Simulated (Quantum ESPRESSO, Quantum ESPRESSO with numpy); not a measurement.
# LiHF2: band edges, effective masses and transport, part 6 of 6

Wanted: the gap, valleys, effective masses and constant-relaxation-time transport of LiHF2.

Quantum ESPRESSO 7.5; DFT LDA, scalar-relativistic, plane waves, GBRV ultrasoft pseudopotentials.

So far. Step 4 (Ground state): At this level the gap is 8.20 eV on the k-mesh of the self-consistent run, which can miss the band edges. Step 6 (Bands along a path): The path shows an indirect gap of 8.20 eV (valence top at T, conduction bottom at Γ). The least direct gap is 8.42 eV. The relaxed cell has a = 2.883, c = 13.018 Å (conventional setting).

### Step 9. Effective masses

Central differences along 13 directions give the curvature at each extremum. Two step lengths are used, which the caption names.

bands.in reads:

```
&CONTROL
  verbosity = 'high'
  calculation = 'bands'
  prefix      = 'x'
  outdir      = './tmp'
  pseudo_dir  = './pseudo'
/
&SYSTEM
  nbnd = 19
  ibrav       = 0
  nat         = 4
  ntyp        = 3
  ecutwfc     = 45.0
  ecutrho     = 270.0
  occupations = 'fixed'
/
&ELECTRONS
  diago_full_acc = .true.
  diago_thr_init = 1.0d-9
  conv_thr         = 1.0d-12
  mixing_beta      = 0.7
  electron_maxstep = 100
/
ATOMIC_SPECIES
 Li      6.9400  Li.upf
 H       1.0080  H.upf
 F      18.9984  F.upf
CELL_PARAMETERS angstrom
     1.441544658    0.832276197    4.339390717
    -1.441544658    0.832276197    4.339390717
     0.000000000   -1.664552393    4.339390717
ATOMIC_POSITIONS crystal
 Li     0.000000000   0.000000000   0.000000000
 H      0.500000000   0.500000000   0.500000000
 F      0.412503958   0.412503958   0.412503958
 F      0.587496042   0.587496042   0.587496042
K_POINTS crystal
 159
   0.000000000  0.000000000  0.000000000 1
   0.001835432 -0.001835432  0.000000000 1
   0.001059687  0.001059687 -0.002119374 1
   0.005525084  0.005525084  0.005525084 1
   0.002047158 -0.000548534 -0.001498624 1
   0.000548534 -0.002047158  0.001498624 1
   0.005204670  0.002608978  0.003906824 1
  -0.002608978 -0.005204670 -0.003906824 1
      [... 151 more points cut here ...]
```

Run with:

```sh
$ OMP_NUM_THREADS=1 mpirun -n 4 pw.x -nk 4 -in bands.in > bands.out
```

What it wrote:

```text
[banner, memory and clock lines left out]
Program PWSCF v.7.5

     Atomic positions and unit cell read from directory:
     ./tmp/x.save/

     Message from routine setup:
     using ibrav=0 with symmetry is DISCOURAGED, use correct ibrav instead

     G-vector sticks info

     bravais-lattice index     =            0
     lattice parameter (alat)  =       8.7829  a.u.
     unit-cell volume          =     210.8008 (a.u.)^3
     number of atoms/cell      =            4
     number of atomic types    =            3
     number of electrons       =        18.00
     number of Kohn-Sham states=           19
     kinetic-energy cutoff     =      45.0000  Ry
     charge density cutoff     =     270.0000  Ry
     Exchange-correlation=  SLA  PZ   NOGX NOGC
                           (   1   1   0   0   0   0   0)

     celldm(1)=   8.782866  celldm(2)=   0.000000  celldm(3)=   0.000000
     celldm(4)=   0.000000  celldm(5)=   0.000000  celldm(6)=   0.000000

     crystal axes: (cart. coord. in units of alat)
               a(1) = (   0.310164   0.179073   0.933666 )
               a(2) = (  -0.310164   0.179073   0.933666 )
               a(3) = (   0.000000  -0.358146   0.933666 )

     reciprocal axes: (cart. coord. in units 2 pi/alat)
               b(1) = (  1.612053  0.930719  0.357016 )
               b(2) = ( -1.612053  0.930719  0.357016 )
               b(3) = (  0.000000 -1.861438  0.357016 )

     PseudoPot. # 1 for Li read from file:
     ./pseudo/Li.upf
     Pseudo is Ultrasoft, Zval =  3.0
     Using radial grid of  751 points,  5 beta functions with:
                l(1) =   0
                l(2) =   0
                l(3) =   0
                l(4) =   1
                l(5) =   1
     Q(r) pseudized with 10 coefficients,  rinner =    1.150   1.150   1.150

     PseudoPot. # 2 for H  read from file:
     ./pseudo/H.upf
     Pseudo is Ultrasoft, Zval =  1.0
     Using radial grid of  615 points,  2 beta functions with:
                l(1) =   0
                l(2) =   0
     Q(r) pseudized with  8 coefficients,  rinner =    0.700

     PseudoPot. # 3 for F  read from file:
     ./pseudo/F.upf
     Pseudo is Ultrasoft, Zval =  7.0
     Using radial grid of  799 points,  4 beta functions with:
                l(1) =   0
                l(2) =   0
                l(3) =   1
                l(4) =   1
     Q(r) pseudized with  8 coefficients,  rinner =    0.950   0.950   0.950

     atomic species   valence    mass     pseudopotential
     Li                3.00     6.94000     Li( 1.00)
     H                 1.00     1.00800     H ( 1.00)
     F                 7.00    18.99840     F ( 1.00)

     12 Sym. Ops., with inversion, found

   Cartesian axes

     site n.     atom                  positions (alat units)
         1        Li     tau(   1) = (   0.0000000   0.0000000   0.0000000  )
         2        H      tau(   2) = (   0.0000000   0.0000000   1.4004984  )
         3        F      tau(   3) = (  -0.0000000   0.0000000   1.1554223  )
         4        F      tau(   4) = (  -0.0000000   0.0000000   1.6455745  )

   Crystallographic axes

     site n.     atom                  positions (cryst. coord.)
         1        Li     tau(   1) = (  0.0000000  0.0000000  0.0000000  )
         2        H      tau(   2) = (  0.5000000  0.5000000  0.5000000  )
         3        F      tau(   3) = (  0.4125040  0.4125040  0.4125040  )
         4        F      tau(   4) = (  0.5874960  0.5874960  0.5874960  )

     number of k points=   159
                       cart. coord. in units 2pi/alat
        k(    1) = (   0.0000000   0.0000000   0.0000000), wk =   0.0125786
        k(    2) = (   0.0059176  -0.0000000  -0.0000000), wk =   0.0125786
        k(    3) = (  -0.0000000   0.0059176  -0.0000000), wk =   0.0125786
        k(    4) = (  -0.0000000  -0.0000000   0.0059176), wk =   0.0125786
        k(    5) = (   0.0041844   0.0041844  -0.0000000), wk =   0.0125786
        k(    6) = (   0.0041844  -0.0041844   0.0000000), wk =   0.0125786
        [...]

                       cryst. coord.
        k(    1) = (   0.0000000   0.0000000   0.0000000), wk =   0.0125786
        k(    2) = (   0.0018354  -0.0018354   0.0000000), wk =   0.0125786
        k(    3) = (   0.0010597   0.0010597  -0.0021194), wk =   0.0125786
        k(    4) = (   0.0055251   0.0055251   0.0055251), wk =   0.0125786
        k(    5) = (   0.0020472  -0.0005485  -0.0014986), wk =   0.0125786
        k(    6) = (   0.0005485  -0.0020472   0.0014986), wk =   0.0125786
        [...]

     Dense  grid:    15745 G-vectors     FFT dimensions: (  45,  45,  45)

     Smooth grid:     8585 G-vectors     FFT dimensions: (  40,  40,  40)

     Dynamical RAM for                 wfc:       0.31 MB

     Dynamical RAM for     wfc (w. buffer):       0.31 MB

     Dynamical RAM for           str. fact:       0.72 MB

     Dynamical RAM for           local pot:       0.00 MB

     Dynamical RAM for          nlocal pot:       0.44 MB

     Dynamical RAM for                qrad:       1.70 MB

     Dynamical RAM for          rho,v,vnew:       2.81 MB

     Dynamical RAM for           G-vectors:       0.97 MB

     Dynamical RAM for          h,s,v(r/c):       0.07 MB

     Dynamical RAM for          <psi|beta>:       0.01 MB

     Dynamical RAM for                 psi:       0.62 MB

     Dynamical RAM for                hpsi:       0.62 MB

     Dynamical RAM for                spsi:       0.62 MB

     Dynamical RAM for      wfcinit/wfcrot:       0.63 MB

     Dynamical RAM for           addusdens:       3.42 MB

     The potential is recalculated from file :
     ./tmp/x.save/charge-density

     Starting wfcs are   14 randomized atomic wfcs +    5 random wfcs

     Band Structure Calculation
     Davidson diagonalization with overlap

     Computing kpt #:     1  of    40 on this pool

     Computing kpt #:     2  of    40 on this pool

     Computing kpt #:     3  of    40 on this pool

     Computing kpt #:     4  of    40 on this pool

     Computing kpt #:     5  of    40 on this pool

     Computing kpt #:     6  of    40 on this pool

     Computing kpt #:     7  of    40 on this pool

     Computing kpt #:     8  of    40 on this pool

     Computing kpt #:     9  of    40 on this pool

     Computing kpt #:    10  of    40 on this pool

     Computing kpt #:    11  of    40 on this pool

     Computing kpt #:    12  of    40 on this pool

     Computing kpt #:    13  of    40 on this pool

     Computing kpt #:    14  of    40 on this pool

     Computing kpt #:    15  of    40 on this pool

     Computing kpt #:    16  of    40 on this pool

[...]
Computing kpt #:    33  of    40 on this pool

     Computing kpt #:    34  of    40 on this pool

     Computing kpt #:    35  of    40 on this pool

     Computing kpt #:    36  of    40 on this pool

     Computing kpt #:    37  of    40 on this pool

     Computing kpt #:    38  of    40 on this pool

     Computing kpt #:    39  of    40 on this pool

     Computing kpt #:    40  of    40 on this pool

     ethr =  1.00E-09,  avg # of iterations = 35.7

     End of band structure calculation

          k = 0.0000 0.0000 0.0000 (  1073 PWs)   bands (ev):

   -40.0568 -21.7578 -20.2212  -6.7780  -1.2748  -1.2748  -1.1954  -1.1021
    -1.1021   7.3168  12.0777  16.3061  17.7372  19.4480  19.4480  23.3402
    23.3402  25.1109  27.4492

          k = 0.0059-0.0000-0.0000 (  1073 PWs)   bands (ev):

   -40.0568 -21.7578 -20.2212  -6.7779  -1.2751  -1.2749  -1.1956  -1.1021
    -1.1021   7.3171  12.0781  16.3060  17.7369  19.4480  19.4480  23.3342
    23.3403  25.1171  27.4492

          k =-0.0000 0.0059-0.0000 (  1073 PWs)   bands (ev):

   -40.0568 -21.7578 -20.2212  -6.7779  -1.2751  -1.2749  -1.1956  -1.1021
    -1.1021   7.3171  12.0781  16.3060  17.7369  19.4480  19.4480  23.3342
    23.3403  25.1171  27.4490

          k =-0.0000-0.0000 0.0059 (  1073 PWs)   bands (ev):

   -40.0568 -21.7578 -20.2213  -6.7777  -1.2749  -1.2749  -1.1958  -1.1020
    -1.1020   7.3171  12.0774  16.3060  17.7378  19.4479  19.4479  23.3407
    23.3407  25.1112  27.4485

     [... levels at further points cut ...]
          k = 0.0342-0.0342-0.5697 (  1076 PWs)   bands (ev):

   -40.0561 -21.4868 -20.5955  -5.5510  -2.8558  -1.4956  -1.4854  -0.8963
    -0.8829   8.2038  11.7699  14.9050  19.0189  19.0671  21.8019  24.0026
    24.5808  24.8049  26.8127

     XML data file, pseudopotentials, collected wavefunctions
```

It took 16 s on 4 MPI ranks of Arm Neoverse V1, shared host; peak memory 0.08 GiB; 64 s of CPU time.

This step gave:

* gap: 8.198 eV
* least direct gap at the extrema: 8.419 eV

Principal masses from central differences at 0.008 and 0.03 1/Å; none where several bands meet, where no mass tensor could be fitted or where the gap at the point is too small for a parabola; 0.04 and 0.08 1/Å away from Γ, extrapolated to zero step, since the plane-wave count jumps with k. Band extrema:

| band | point | k1 | k2 | k3 | valleys in the zone | degeneracy | E - E_VBM (eV) | direct gap there (eV) | m1 (m_e) | m2 (m_e) | m3 (m_e) | DOS mass of one valley (m_e) | conductivity mass (m_e) | non-parabolicity (1/eV) |
| --- | --- | --- | --- | --- | --- | --- | --- | --- | --- | --- | --- | --- | --- | --- |
| conduction | Γ | 0 | 0 | 0 | 1 | 1 | 8.198 | 8.419 | 0.749 | 0.749 | 0.795 | 0.764 | 0.764 | - |
| valence | (0.38,0.44,0.44) | 0.3784 | 0.4434 | 0.4434 | 6 | 1 | 0 | 9.168 | 1.86 | 3.73 | 32.8 | 6.1 | 3.58 | - |
| valence | T | -0.5 | -0.5 | 0.5 | 1 | 2 | -0.0013 | 9.071 | - | - | - | - | - | - |

Cartesian directions of the cell. Directional masses, by row:

| band | point | branch from the edge | offset from the edge (eV) | m along 100 (m_e) | m along 010 (m_e) | m along 001 (m_e) | m along 110 (m_e) | m along 101 (m_e) | m along 011 (m_e) | m along 111 (m_e) |
| --- | --- | --- | --- | --- | --- | --- | --- | --- | --- | --- |
| conduction | Γ | 1 | 0 | 0.749 | 0.749 | 0.796 | 0.749 | 0.771 | 0.771 | 0.764 |
| valence | (0.38,0.44,0.44) | 1 | 0 | 4.74 | 2.33 | 5.08 | 7.65 | 9.12 | 3.86 | 18.6 |
| valence | (0.38,0.44,0.44) | 2 | 0.0891 | 2.31 | 4.33 | 5.4 | 1.97 | 2.23 | 3.47 | 1.83 |
| valence | T | 1 | 0 | 12.1 | 12 | 5.62 | 12.1 | 14.7 | 4.14 | - |
| valence | T | 2 | 0 | 1.71 | 1.71 | 5.62 | 1.71 | 2.25 | 3.7 | 1.79 |

The refined gap is 8.198 eV, 4 meV under the value on the ground-state mesh, which misses an extremum.

### Step 10. Transport from the interpolated bands

The bands are interpolated by star functions and summed on a fine mesh. With rigid bands and one relaxation time τ, the Seebeck coefficient is free of τ and the conductivities scale with it.

This step: DFT LDA, scalar-relativistic, plane waves, GBRV ultrasoft pseudopotentials (Quantum ESPRESSO with numpy post-processing).

Numbers from this step:

```yaml
hole_density_of_states_mass_at_300_k: 12.8 m_e, all valleys
electron_density_of_states_mass_at_300_k: 0.762 m_e, all valleys; rough where light
gap_used: 8.198 eV
```

Rigid bands, constant relaxation time; rows that the mesh does not resolve are left out; y agrees with x. Transport, by row, the first 40 of 48 rows:

| T (K) | doping (cm^-3, + holes) | mu - E_VBM (eV) | S x (uV/K) | S z (uV/K) | sigma/tau x (1/(Ω m s)) | sigma/tau z (1/(Ω m s)) | kappa_e/tau x (W/(m K s)) | kappa_e/tau z (W/(m K s)) | S² sigma/tau x (W/(m K² s)) | S² sigma/tau z (W/(m K² s)) | R_H, B along z (cm³/C) | Lorenz number (1e-8 V²/K²) | conductivity mass (m_e) | minority/majority carriers | mean S with tau ~ 1/DOS (uV/K) |
| --- | --- | --- | --- | --- | --- | --- | --- | --- | --- | --- | --- | --- | --- | --- | --- |
| 300 | -1.00e21 | 8.635 | -26.2 | -21.9 | 3.37e19 | 2.64e19 | 2.44e14 | 1.90e14 | 2.31e10 | 1.26e10 | -0.00622 | 2.4 | 0.9 | 9.90e-146 | -13.1 |
| 300 | -3.00e20 | 8.403 | -52.6 | -49.3 | 1.06e19 | 9.30e18 | 7.46e13 | 6.48e13 | 2.93e10 | 2.26e10 | -0.0208 | 2.34 | 0.832 | 2.60e-141 | -30.7 |
| 300 | -1.00e20 | 8.294 | -98.6 | -96.2 | 3.67e18 | 3.36e18 | 2.38e13 | 2.14e13 | 3.57e10 | 3.11e10 | -0.0624 | 2.15 | 0.79 | 5.30e-139 | -66.7 |
| 300 | -3.00e19 | 8.229 | -177.2 | -175.1 | 1.12e18 | 1.04e18 | 6.64e12 | 6.05e12 | 3.52e10 | 3.19e10 | -0.208 | 1.96 | 0.772 | 2.20e-137 | -137.2 |
| 300 | -1.00e19 | 8.191 | -263.5 | -261.4 | 3.75e17 | 3.49e17 | 2.13e12 | 1.95e12 | 2.60e10 | 2.39e10 | -0.625 | 1.88 | 0.769 | 2.90e-136 | -219.1 |
| 300 | -3.00e18 | 8.155 | -364.1 | -362.1 | 1.12e17 | 1.05e17 | 6.28e11 | 5.75e11 | 1.49e10 | 1.38e10 | -2.09 | 1.85 | 0.768 | 3.80e-135 | -317.5 |
| 300 | -1.00e18 | 8.126 | -457.9 | -455.9 | 3.75e16 | 3.50e16 | 2.08e11 | 1.91e11 | 7.86e9 | 7.28e9 | -6.26 | 1.84 | 0.768 | 3.50e-134 | -410.6 |
| 300 | -1.00e17 | 8.066 | -655.9 | -653.9 | 3.75e15 | 3.50e15 | 2.08e10 | 1.90e10 | 1.61e9 | 1.50e9 | -62.6 | 1.84 | 0.768 | 3.60e-132 | -608.3 |
| 300 | 1.00e17 | 0.2418 | 992.2 | 1002 | 8.44e14 | 5.64e14 | 4.30e9 | 3.12e9 | 8.31e8 | 5.66e8 | 51.8 | 1.73 | 3.75 | 3.60e-132 | 961.5 |
| 300 | 1.00e18 | 0.1822 | 793.8 | 803.4 | 8.44e15 | 5.64e15 | 4.30e10 | 3.12e10 | 5.32e9 | 3.64e9 | 5.18 | 1.73 | 3.75 | 3.60e-134 | 763.1 |
| 300 | 3.00e18 | 0.1538 | 699.2 | 708.7 | 2.53e16 | 1.69e16 | 1.29e11 | 9.37e10 | 1.24e10 | 8.50e9 | 1.73 | 1.73 | 3.75 | 4.00e-135 | 668.4 |
| 300 | 1.00e19 | 0.1226 | 595.5 | 605 | 8.44e16 | 5.64e16 | 4.30e11 | 3.12e11 | 2.99e10 | 2.06e10 | 0.518 | 1.74 | 3.75 | 3.60e-136 | 564.7 |
| 300 | 3.00e19 | 0.094 | 500.9 | 510.5 | 2.53e17 | 1.69e17 | 1.29e12 | 9.38e11 | 6.35e10 | 4.41e10 | 0.173 | 1.74 | 3.76 | 4.00e-137 | 470.2 |
| 300 | 1.00e20 | 0.0622 | 397.6 | 407.2 | 8.42e17 | 5.64e17 | 4.32e12 | 3.14e12 | 1.33e11 | 9.35e10 | 0.0516 | 1.75 | 3.76 | 3.50e-138 | 367.1 |
| 300 | 3.00e20 | 0.0319 | 304.4 | 313.9 | 2.51e18 | 1.69e18 | 1.31e13 | 9.55e12 | 2.33e11 | 1.67e11 | 0.0171 | 1.77 | 3.78 | 3.60e-139 | 274.1 |
| 300 | 1.00e21 | -0.006 | 205.5 | 215.3 | 8.24e18 | 5.63e18 | 4.50e13 | 3.31e13 | 3.48e11 | 2.61e11 | 0.00499 | 1.86 | 3.82 | 2.50e-140 | 176.1 |
| 600 | -1.00e21 | 8.63 | -52.3 | -43.1 | 3.36e19 | 2.60e19 | 4.76e14 | 3.54e14 | 9.19e10 | 4.84e10 | -0.00623 | 2.34 | 0.907 | 9.40e-73 | -26.9 |
| 600 | -3.00e20 | 8.392 | -100.2 | -94 | 1.05e19 | 9.10e18 | 1.38e14 | 1.15e14 | 1.06e11 | 8.03e10 | -0.0208 | 2.17 | 0.841 | 3.10e-70 | -64.1 |
| 600 | -1.00e20 | 8.272 | -168.4 | -163.1 | 3.60e18 | 3.23e18 | 4.38e13 | 3.75e13 | 1.02e11 | 8.59e10 | -0.0624 | 2 | 0.81 | 9.50e-69 | -124.6 |
| 600 | -3.00e19 | 8.185 | -260.9 | -256.1 | 1.10e18 | 9.93e17 | 1.26e13 | 1.09e13 | 7.45e10 | 6.51e10 | -0.208 | 1.9 | 0.797 | 1.70e-67 | -213 |
| 600 | -1.00e19 | 8.121 | -352.2 | -347.5 | 3.66e17 | 3.33e17 | 4.15e12 | 3.60e12 | 4.54e10 | 4.03e10 | -0.625 | 1.86 | 0.793 | 1.80e-66 | -302.8 |
| 600 | -3.00e18 | 8.056 | -454.7 | -450.1 | 1.10e17 | 1.00e17 | 1.24e12 | 1.07e12 | 2.27e10 | 2.03e10 | -2.08 | 1.85 | 0.792 | 2.10e-65 | -404.7 |
| 600 | -1.00e18 | 7.998 | -549.1 | -544.5 | 3.67e16 | 3.34e16 | 4.12e11 | 3.58e11 | 1.11e10 | 9.91e9 | -6.25 | 1.85 | 0.792 | 1.90e-64 | -498.8 |
| 600 | -1.00e17 | 7.879 | -747.3 | -742.8 | 3.67e15 | 3.34e15 | 4.12e10 | 3.58e10 | 2.05e9 | 1.84e9 | -62.5 | 1.84 | 0.792 | 1.90e-62 | -697 |
| 600 | 1.00e17 | 0.5308 | 1074 | 1091 | 7.72e14 | 5.72e14 | 7.28e9 | 6.39e9 | 8.91e8 | 6.81e8 | 46.6 | 1.65 | 4 | 1.90e-62 | 1038 |
| 600 | 1.00e18 | 0.4118 | 875.5 | 892.6 | 7.72e15 | 5.72e15 | 7.28e10 | 6.39e10 | 5.92e9 | 4.56e9 | 4.66 | 1.65 | 4 | 1.90e-64 | 839.9 |
| 600 | 3.00e18 | 0.355 | 780.9 | 798 | 2.32e16 | 1.72e16 | 2.19e11 | 1.92e11 | 1.41e10 | 1.09e10 | 1.55 | 1.65 | 4 | 2.10e-65 | 745.3 |
| 600 | 1.00e19 | 0.2927 | 677.1 | 694.2 | 7.72e16 | 5.72e16 | 7.29e11 | 6.39e11 | 3.54e10 | 2.76e10 | 0.466 | 1.65 | 4 | 1.90e-66 | 641.5 |
| 600 | 3.00e19 | 0.2357 | 582.5 | 599.6 | 2.32e17 | 1.72e17 | 2.19e12 | 1.92e12 | 7.86e10 | 6.17e10 | 0.155 | 1.65 | 4 | 2.10e-67 | 546.9 |
| 600 | 1.00e20 | 0.173 | 479 | 496.1 | 7.71e17 | 5.72e17 | 7.29e12 | 6.40e12 | 1.77e11 | 1.41e11 | 0.0465 | 1.65 | 4 | 1.90e-68 | 443.4 |
| 600 | 3.00e20 | 0.1147 | 384.8 | 402 | 2.31e18 | 1.72e18 | 2.19e13 | 1.93e13 | 3.42e11 | 2.77e11 | 0.0154 | 1.66 | 4.01 | 2.00e-69 | 349.3 |
| 600 | 1.00e21 | 0.0474 | 282.9 | 300.2 | 7.62e18 | 5.73e18 | 7.34e13 | 6.50e13 | 6.10e11 | 5.16e11 | 0.00457 | 1.68 | 4.03 | 1.70e-70 | 247.8 |
| 900 | -1.00e21 | 8.62 | -77.2 | -62.8 | 3.35e19 | 2.53e19 | 6.93e14 | 4.80e14 | 2.00e11 | 1.00e11 | -0.00623 | 2.24 | 0.916 | 2.70e-48 | -40.6 |
| 900 | -3.00e20 | 8.372 | -139.7 | -129.7 | 1.04e19 | 8.80e18 | 1.98e14 | 1.54e14 | 2.03e11 | 1.48e11 | -0.0208 | 2.06 | 0.855 | 2.20e-46 | -94.7 |
| 900 | -1.00e20 | 8.235 | -217.5 | -208.9 | 3.54e18 | 3.09e18 | 6.36e13 | 5.08e13 | 1.68e11 | 1.35e11 | -0.0624 | 1.94 | 0.83 | 3.90e-45 | -167.4 |
| 900 | -3.00e19 | 8.121 | -314.6 | -306.4 | 1.07e18 | 9.46e17 | 1.87e13 | 1.50e13 | 1.06e11 | 8.88e10 | -0.208 | 1.88 | 0.821 | 5.70e-44 | -262.1 |
| 900 | -1.00e19 | 8.03 | -407.2 | -399.3 | 3.58e17 | 3.17e17 | 6.18e12 | 4.99e12 | 5.94e10 | 5.05e10 | -0.625 | 1.86 | 0.818 | 5.50e-43 | -353.9 |
| 900 | -3.00e18 | 7.935 | -510.3 | -502.4 | 1.08e17 | 9.53e16 | 1.85e12 | 1.50e12 | 2.80e10 | 2.41e10 | -2.08 | 1.86 | 0.817 | 6.30e-42 | -456.7 |
| 900 | -1.00e18 | 7.849 | -604.8 | -596.9 | 3.59e16 | 3.18e16 | 6.16e11 | 4.98e11 | 1.31e10 | 1.13e10 | -6.25 | 1.86 | 0.816 | 5.70e-41 | -551.1 |
| 900 | -1.00e17 | 7.67 | -803.1 | -795.2 | 3.59e15 | 3.18e15 | 6.16e10 | 4.98e10 | 2.31e9 | 2.01e9 | -62.5 | 1.86 | 0.816 | 5.70e-39 | -749.4 |

Mean of the diagonal. Seebeck coefficient against p-type doping:

| p-type doping (cm^-3) | 300 K (μV/K) | 600 K (μV/K) | 900 K (μV/K) |
| --- | --- | --- | --- |
| 1.0e17 | 995 | 1080 | 1126 |
| 1.0e18 | 797 | 881 | 928 |
| 3.0e18 | 702 | 787 | 833 |
| 1.0e19 | 599 | 683 | 729 |
| 3.0e19 | 504 | 588 | 635 |
| 1.0e20 | 401 | 485 | 531 |
| 3.0e20 | 308 | 390 | 436 |
| 1.0e21 | 209 | 289 | 334 |

The density of states has structure finer than the step of the table below, so its rows give means over 0.25 eV, whole bins alone (the curve runs from -1.5 to 9.66 eV). Peaks (eV: height): -0.500: 8.39.

Table of density of states by energy, zero at the valence-band maximum; means over each step:

| energy (eV) | density of states (states/eV/cell) |
| --- | --- |
| -1.25 | 3.99 |
| -1.00 | 4.73 |
| -0.75 | 5.13 |
| -0.50 | 6.68 |
| -0.25 | 4.03 |
| 0.00 | 0.960 |
| 0.25 | 0 |
| 0.50 | 0 |
| 0.75 | 0 |
| 1.00 | 0 |
| 1.25 | 0 |
| 1.50 | 0 |
| 1.75 | 0 |
| 2.00 | 0 |
| 2.25 | 0 |
| 2.50 | 0 |
| 2.75 | 0 |
| 3.00 | 0 |
| 3.25 | 0 |
| 3.50 | 0 |
| 3.75 | 0 |
| 4.00 | 0 |
| 4.25 | 0 |
| 4.50 | 0 |
| 4.75 | 0 |
| 5.00 | 0 |
| 5.25 | 0 |
| 5.50 | 0 |
| 5.75 | 0 |
| 6.00 | 0 |
| 6.25 | 0 |
| 6.50 | 0 |
| 6.75 | 0 |
| 7.00 | 0 |
| 7.25 | 0 |
| 7.50 | 0 |
| 7.75 | 0 |
| 8.00 | 0 |
| 8.25 | 0.0295 |
| 8.50 | 0.0901 |
| 8.75 | 0.139 |
| 9.00 | 0.210 |
| 9.25 | 0.268 |
| 9.50 | 0.289 |

Settings: bands on 12×12×12 points, 1086 star functions (5 a point), sums on 81×81×81; no shift of the gap.

The thermal density-of-states mass of electrons, 0.76 mₑ, agrees with 0.76 mₑ from the curvature and the valley count.

### Step 11. Results

| Item | Value |
| --- | --- |
| gap | 8.198 eV, indirect |
| valence-band maximum | k = (0.38, 0.44, 0.44) |
| conduction-band minimum | Γ |
| electron masses (mₑ) | 0.749, 0.749, 0.795 |
| hole masses (mₑ) | 1.86, 3.73, 32.8 |
| hole valleys | 6 |
| Seebeck coefficient at 300 K, n-type 1e19 cm⁻³ (x, y, z) | -264, -264, -261 µV/K |
| Seebeck coefficient at 300 K, p-type 1e19 cm⁻³ (x, y, z) | 596, 596, 605 µV/K |

In words: LiHF2 has an indirect gap of 8.20 eV at this level, from k = (0.38, 0.44, 0.44) to Γ, with conductivity masses of 0.76 mₑ (from the curvature) for electrons and 3.6 mₑ for holes. The conduction valley is nearly isotropic. At 1e20 cm⁻³ and 300 K the power factor over τ is larger for holes, by a factor of 3.5; equal relaxation times are assumed, which favours heavy bands. Between 1e17 and 1e18 cm⁻³ the Seebeck coefficient of holes falls by 198 µV/K, the (k/e) ln 10 = 198 µV/K a decade of a non-degenerate gas. Holes in wide-gap halides tend to trap themselves and hop, and such crystals are hard to dope, so the p-type rows are formal. Semilocal functionals usually give gaps that are too small, and light masses that are too light along with them. A valley off the symmetry points is so flat that its masses mean little at room temperature.

[Launcher and loader lines and one remark on files are left out of these logs.]

[Logs are printed without paths, hosts, clocks, repeated set-up lines and the standing remarks that a program may print on its own settings, such as how far it seeks lower states.]

[Hosts, paths, dates, database ids (printed as entryN), source tags and the programs' standing remarks are cut or masked in the printed files.]
